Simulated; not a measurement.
## Bands by layer and vacuum level of trilayer ZrBrN

Aim: the bands that angle-resolved photoemission would see on trilayer ZrBrN, and the vacuum level.

Calculated with an electronic-structure code; DFT, LDA, plane-wave PAW, default files, scalar-relativistic.

**1. Set-up**

The structure is orthorhombic, space group Pmmn (No. 59). Conventional cell: a = 3.581 Å, b = 4.116 Å, c = 8.701 Å, α = 90.00°, β = 90.00°, γ = 90.00°. Nearest to Zr lie 4 N at 2.12 Å and 2 Br at 2.85 Å. Nearest to Br lie 2 Zr at 2.85 Å. N has 4 Zr at 2.12 Å nearest. Farther neighbours and most contacts between anions are not listed.

**2. The crystal that the slab is cut from**

The crystal itself, as given and without relaxation, is the reference for what the surface changes.

The input, input.yaml:

```yaml
crystal:
  lattice:
    - [3.581, 0.0, 0.0]
    - [0.0, 4.116, 0.0]
    - [0.0, 0.0, 8.701]
  atoms:
    - { symbol: Zr, position: [0.5, 0.0, 0.905] }
    - { symbol: Zr, position: [0.0, 0.5, 0.095] }
    - { symbol: Br, position: [0.0, 0.0, 0.65] }
    - { symbol: Br, position: [0.5, 0.5, 0.35] }
    - { symbol: "N", position: [0.0, 0.0, 0.035] }
    - { symbol: "N", position: [0.5, 0.5, 0.965] }
kpoints:
  mp_grid: { grid: [8, 8, 4] }
scf:
  occupations: { method: fermi_dirac, width: 0.02 }
  n_extra_bands: 12
hamiltonian:
  xc: lda
  pseudopotentials: { kind: paw }
output:
  forces: true
  stress: true
  dos:
    projected: true
    de: 0.05
    e_range: [-30, 12]
    nscf_kmesh: { grid: [12, 10, 6] }
```

On the command line:

```bash
$ dft run input.yaml --threads 4 --pin off --max-ram 14336MiB --backend cpu --events-out ev --progress --plain --runs-dir out
```

Numbers of over 12 decimals in the logs are rounded to 6 here.

The log of the run:

```text
scf.n_extra_bands = 12 over 24 filled bands (N_el = 48.0): the run solves 36 bands
Engine: dft, aarch64-unknown-linux-gnu
Pseudopotentials: kind: paw
Pseudopotential: Zr, paw, valence charge 12, recommended cutoff 420 eV (normal), Zr.paw
Pseudopotential: Br, paw, valence charge 7, recommended cutoff 420 eV (normal), Br.paw
Pseudopotential: N, paw, valence charge 5, recommended cutoff 420 eV (normal), N.paw
Functional definition: SPW92
  exchange = slater_x
  correlation = pw_c
Crystal: 6 atoms, lattice volume = 128.247 Å³
Basis set: ecut = 420 eV, 2451 PW (Γ)
Bands: 36, of which v1, the nominal top of the filled ones, is band 24 counted from 1 (23 counted from 0)
Symmetry: 8 space group operations
Space group: Pmmn (ITA 59), of the structure as read, at distance tolerance 5.0e-5 Å
k-points: 75 of 256
Non-local potential: Zr, projectors of the file, l = 0: 3, l = 1: 2, l = 2: 2, l = 3: 2
Non-local potential: Br, projectors of the file, l = 0: 2, l = 1: 2, l = 2: 2
Non-local potential: N, projectors of the file, l = 0: 2, l = 1: 2, l = 2: 1
PAW form: soft (Blöchl's): semilocal exchange-correlation on the pseudo side does not see the compensation charge
PAW frozen core: Zr, regenerated for the run's functional, and the local potential with it (the file was generated under x = pbe(κ = 0.804, μ = 0.219515), c = pbe(β = 0.066725))
PAW frozen core: Br, regenerated for the run's functional, and the local potential with it (the file was generated under x = pbe(κ = 0.804, μ = 0.219515), c = pbe(β = 0.066725))
PAW frozen core: N, regenerated for the run's functional, and the local potential with it (the file was generated under x = pbe(κ = 0.804, μ = 0.219515), c = pbe(β = 0.066725))
PAW one-centre angular grid: Zr, 590 points (default); XC on 64 Gauss nodes
PAW one-centre angular grid: Br, 110 points (default); XC on 64 Gauss nodes
PAW one-centre angular grid: N, 110 points (default); XC on 64 Gauss nodes
Initial density: superposition of atomic densities (neutral atoms: chi_scale 0, normalization atom), corrected by the library's trained network
Initial wavefunctions: pseudopotential atomic-orbital guess
Functional: x = slater, c = lda
SCF iter   1: F=—  HF=-14300.446045 eV  |F-HF|=—  |Δ(HF+E_count)|=         —  Δρ=8.19e-3  dr2=8.93e-2  ethr=1.77e-3  ⟨swp⟩=6.3  Hψ=11980  notcnv=0  defer=39
preconditioner: auto → Resta (q_TF=auto, 2.316 Å⁻¹)  ε∞=4.3  [insulator: Δε(μ)=1.396 eV  Ē_g=10.274 eV  σ=0.020 eV  W_gap=1.00  n_scr=26 (ndim 8)  ℏωp=18.5 eV  f_vac=0.053  D(μ)=0.00/eV (n_scr^D=0)  ε∞_Penn≈4.3]
SCF iter   2: F=—  HF=-14300.429240 eV  |F-HF|=—  |Δ(HF+E_count)|=   1.68e-2  Δρ=3.76e-3  dr2=1.10e-2  ethr=1.86e-4  ⟨swp⟩=2.0  Hψ=4763  notcnv=0  defer=381
SCF iter   3: F=—  HF=-14300.427454 eV  |F-HF|=—  |Δ(HF+E_count)|=   1.79e-3  Δρ=1.86e-3  dr2=2.82e-3  ethr=2.30e-5  ⟨swp⟩=2.0  Hψ=3817  notcnv=0  defer=381
SCF iter   4: F=—  HF=-14300.427039 eV  |F-HF|=—  |Δ(HF+E_count)|=   4.15e-4  Δρ=4.40e-4  dr2=1.79e-4  ethr=5.86e-6  ⟨swp⟩=2.0  Hψ=2742  notcnv=0  defer=381
SCF iter   5: F=—  HF=-14300.427026 eV  |F-HF|=—  |Δ(HF+E_count)|=   1.33e-5  Δρ=8.16e-5  dr2=1.52e-5  ethr=3.73e-7  ⟨swp⟩=2.8  Hψ=4096  notcnv=0  defer=381
SCF iter   6: F=—  HF=-14300.427029 eV  |F-HF|=—  |Δ(HF+E_count)|=   3.05e-6  Δρ=2.82e-5  dr2=1.52e-6  ethr=3.17e-8  ⟨swp⟩=2.1  Hψ=3023  notcnv=0  defer=381
SCF iter   7: F=-14300.427029 eV  HF=-14300.427029 eV  |F-HF|=1.27e-8  |Δ(HF+E_count)|=   1.58e-7  Δρ=5.35e-6  dr2=5.13e-8  ethr=2.08e-10  ⟨swp⟩=10.0  Hψ=14110  notcnv=0
SCF 1 converged in 7 iterations: F = -14300.427029 eV  dr2 = 5.13e-8
  greatest PAW one-centre occupation: 0.997 electrons in one spin orbital (limit 2), on the Zr atom at site 1 (counted from 0), in its partial waves of l = 0
NSCF: frozen V_eff on 168 k-points
SCF converged after 7 iterations
Free energy (F): -14300.427029 eV
Harris-Foulkes:  -14300.427029 eV  (|F-HF|=1.27e-8)
Internal energy: -14300.427029 eV  (E = F + TS)
E sigma→0 (E₀):  -14300.427029 eV
Fermi energy:    6.647823 eV
--- Per-component energies (eV) ---
  E_band       = -381.940901
  E_kinetic    = 1197.948701
  E_local      = -4440.905374  (includes V_loc(G=0)·N_el)
  E_nonlocal   = 400.301127
  E_hartree    = 1717.505153
  E_xc         = -964.008271
  E_vxc        = -745.127485  (∫ρ·V_xc dr)
  E_paw        = -10254.175052  (= ΣΔE_a)
  E_vpaw       = -229.171584  (= ΣTr[D̂ρ^β])
  E_aug_tail   = 0.000228  (compensation charges beyond the density's cutoff)
  E_ewald      = -1958.407454
  E_core_change = 1.313912  (= ΣΔE_core)
  E_smearing   = -0.000000  (= −TS)
  E_closure    = -0.000000  (closes the sum)
  Σ components = -14300.427029   (vs F -14300.427029, Δ=0.00e0)
--- Forces (eV/Å), atoms counted from 1 ---
  atom   1  Zr     0.00000000     0.00000000    -1.58855714
  atom   2  Zr     0.00000000     0.00000000     1.58855714
  atom   3  Br     0.00000000     0.00000000     1.15732400
  atom   4  Br     0.00000000     0.00000000    -1.15732400
  atom   5  N      0.00000000     0.00000000    -0.27292925
  atom   6  N      0.00000000     0.00000000     0.27292925
  max |Σ_I F_I| component: 2.22e-16 eV/Å
--- Stress (GPa, compression-positive) ---
       -2.905528       0.000000       0.000000
        0.000000       0.011784       0.000000
        0.000000       0.000000      -6.003887
  P = ⅓ Tr σ = -2.9659 GPa (-29.659 kbar)
--- Band table (eV; the first three rows and the last of 75) ---
  k-point 0: bands = [... 20 lower, 5.1061, 5.3189, 5.8905, 5.8915, 7.4152, 9.3991, 9.5404, 9.9120, ... 8 higher]
  k-point 1: bands = [... 20 lower, 5.2206, 5.4057, 5.8119, 5.8504, 7.4153, 9.4000, 9.5405, 9.8405, ... 8 higher]
  k-point 2: bands = [... 20 lower, 5.3263, 5.5761, 5.6483, 5.7987, 7.4153, 9.4129, 9.5348, 9.7768, ... 8 higher]
  k-point 74: bands = [... 20 lower, 4.2526, 4.2526, 4.7839, 4.7839, 9.0512, 9.0512, 9.3786, 9.3786, ... 8 higher]
```

The job ended after 15 s (4 threads of Arm Neoverse V1, shared host; peak memory 0.63 GiB; 57 s of CPU time).

This step gave:

* free energy: -14300.4270 eV
* Fermi energy: 6.648 eV
* symmetry operations: 8
* pressure: -2.966 GPa
* gap on the k-mesh: 1.524 eV
* zero of energy: valence-band maximum
* share of occupied states in no projected shell: 0.004 of the occupied states in the window

The DOS has structure finer than the step of the table below, so its rows give means over 2 eV, whole bins alone (the curve runs from -28.2 to 6.68 eV). Peaks (eV: height): total -26.6: 18.2, -26.0: 41.5, -13.3: 10.9, -3.5: 11.5; Br 4p -2.7: 2.48, -2.0: 4.17, -1.1: 5.98, -0.9: 6.00; N 2p -4.4: 2.61, -3.5: 5.74, -0.8: 2.70, 3.7: 0.939; Zr 4d -3.5: 3.76, 3.1: 5.23, 3.7: 5.96, 4.3: 4.59; N 2s -26.6: 0.637, -12.7: 3.02, -12.2: 3.24.

* holds the states left over by the projection beside any projected weight of its own. DOS against E, zero at the valence-band maximum; means over each step; 7 of 9 lines; values in states/eV/cell:

| E (eV) | total | Br 4p | N 2p | Zr 4d | N 2s | Zr 5s | Zr 5p* |
| --- | --- | --- | --- | --- | --- | --- | --- |
| -26 | 6.00 | 0.0113 | 0.115 | 0.0249 | 0.0664 | 0.0216 | 0 |
| -24 | 0 | 0 | 0 | 0 | 0 | 0 | 0 |
| -22 | 0 | 0 | 0 | 0 | 0 | 0 | 0 |
| -20 | 0 | 0 | 0 | 0 | 0 | 0 | 0 |
| -18 | 0 | 0 | 0 | 0 | 0 | 0 | 0 |
| -16 | 0 | 0 | 0 | 0 | 0 | 0 | 0 |
| -14 | 2.07 | 0.00808 | 0.00220 | 0.0851 | 0.0753 | 0.133 | 0.00856 |
| -12 | 1.93 | 9.1e-4 | 0.00608 | 0.323 | 1.30 | 0.114 | 0.0925 |
| -10 | 0 | 0 | 0 | 0 | 0 | 0 | 0 |
| -8 | 0 | 0 | 0 | 0 | 0 | 0 | 0 |
| -6 | 0 | 0 | 0 | 0 | 0 | 0 | 0 |
| -4 | 4.13 | 0.482 | 2.09 | 1.29 | 0.0183 | 0.143 | 0.0828 |
| -2 | 5.36 | 3.14 | 1.28 | 0.713 | 0.0330 | 0.0846 | 0.0811 |
| 0 | 2.51 | 1.69 | 0.628 | 0.128 | 0.00689 | 0.0107 | 0.0397 |
| 2 | 0.878 | 0.0531 | 0.101 | 0.689 | 0.00849 | 0.00526 | 0.0207 |
| 4 | 5.04 | 0.286 | 0.520 | 3.88 | 0.0286 | 0.138 | 0.165 |

Simulated valence spectra by photon energy, shown to 13 eV, since a deeper line would dwarf them at some energies; the 100 % can be that line's tail at the edge; this run's widths, added to any smearing of the DOS itself: Gaussian 0.35 eV, Lorentzian 0.2 eV. The intensity by binding energy, zero at the valence-band maximum; values in % of the maximum within 13 eV:

| binding energy (eV) | 21.2 eV | 60 eV | 100 eV | 1486.7 eV | 5950 eV |
| --- | --- | --- | --- | --- | --- |
| -1 | 1.62 | 0.912 | 1.04 | 1.61 | 1.08 |
| 0 | 12.3 | 6.25 | 7.20 | 12.4 | 8.24 |
| 1 | 98.6 | 51.2 | 59.0 | 99.1 | 66.0 |
| 2 | 72.4 | 33.4 | 38.0 | 74.3 | 48.6 |
| 3 | 77.6 | 69.7 | 70.5 | 51.8 | 27.5 |
| 4 | 31.8 | 37.2 | 37.4 | 16.3 | 8.20 |
| 5 | 4.46 | 5.10 | 5.19 | 2.51 | 1.41 |
| 6 | 1.02 | 1.01 | 1.10 | 0.838 | 0.572 |
| 7 | 0.534 | 0.550 | 0.649 | 0.586 | 0.464 |
| 8 | 0.339 | 0.405 | 0.542 | 0.527 | 0.478 |
| 9 | 0.237 | 0.389 | 0.606 | 0.588 | 0.594 |
| 10 | 0.176 | 0.522 | 0.943 | 0.836 | 0.898 |
| 11 | 0.136 | 1.28 | 2.55 | 1.82 | 1.87 |
| 12 | - | 32.0 | 65.3 | 30.1 | 19.3 |

Recipe: projected DOS times atomic cross section and asymmetry factor (linear light, 0° from the polarisation), occupied states only, Fermi edge at 300 K, a Lorentzian width of 0.2 eV growing by 0 eV per eV of binding energy, and a resolution of 0.35 eV. Curves are cut 10 eV under the photon energy, above any shell that the free atom's threshold puts out of reach, or at the lower edge of the window: 11.2 eV at 21.2 eV, 28.2 eV at 60 eV, 28.2 eV at 100 eV, 28.2 eV at 1486.7 eV and 28.2 eV at 5950 eV. Matrix elements of the solid and inelastic losses aren't modelled, nor non-dipole terms, which matter above 3 keV.

Share of each shell in the spectrum's area (%), by photon energy:

| shell | 21.2 eV | 60 eV | 100 eV | 1486.7 eV | 5950 eV |
| --- | --- | --- | --- | --- | --- |
| Zr 4p | 0.0 | 21.5 | 8.7 | 58.4 | 56.8 |
| Zr 4d | 19.8 | 5.0 | 0.9 | 5.1 | 1.1 |
| Br 4s | 0.0 | 4.3 | 10.9 | 11.6 | 23.2 |
| Br 4p | 51.3 | 3.0 | 5.7 | 19.7 | 15.1 |
| N 2s | 0.0 | 15.3 | 27.6 | 4.2 | 2.4 |
| N 2p | 28.8 | 50.6 | 45.6 | 0.3 | 0.0 |

Cross sections used, in Mb an electron:

| shell | 21.2 eV | 60 eV | 100 eV | 1486.7 eV | 5950 eV |
| --- | --- | --- | --- | --- | --- |
| Zr 4p | - | 0.21 | 0.067 | 0.0024 | 8.2e-5 |
| Zr 4d | 5.5 | 0.081 | 0.029 | 5.6e-4 | 4.9e-6 |
| Br 4s | - | 0.093 | 0.072 | 0.0013 | 7.8e-5 |
| Br 4p | 3.2 | 0.057 | 0.032 | 8.7e-4 | 2.4e-5 |
| N 2s | - | 0.42 | 0.23 | 5.8e-4 | 1.0e-5 |
| N 2p | 3.1 | 0.61 | 0.17 | 2.8e-5 | 1.2e-7 |

(Part 1 of 4 ends here.)

[Logs are printed without paths, hosts, clocks, repeated set-up lines and the standing remarks that a program may print on its own settings, such as how far it seeks lower states.]

[Hosts, paths, dates, database ids (printed as entryN), source tags and the programs' standing remarks are cut or masked in the printed files.]

[Maps of the electrostatic potential energy from the program leave out the sawtooth potential of an applied field or a dipole correction, so their vacuum need not be flat; work functions include it.]
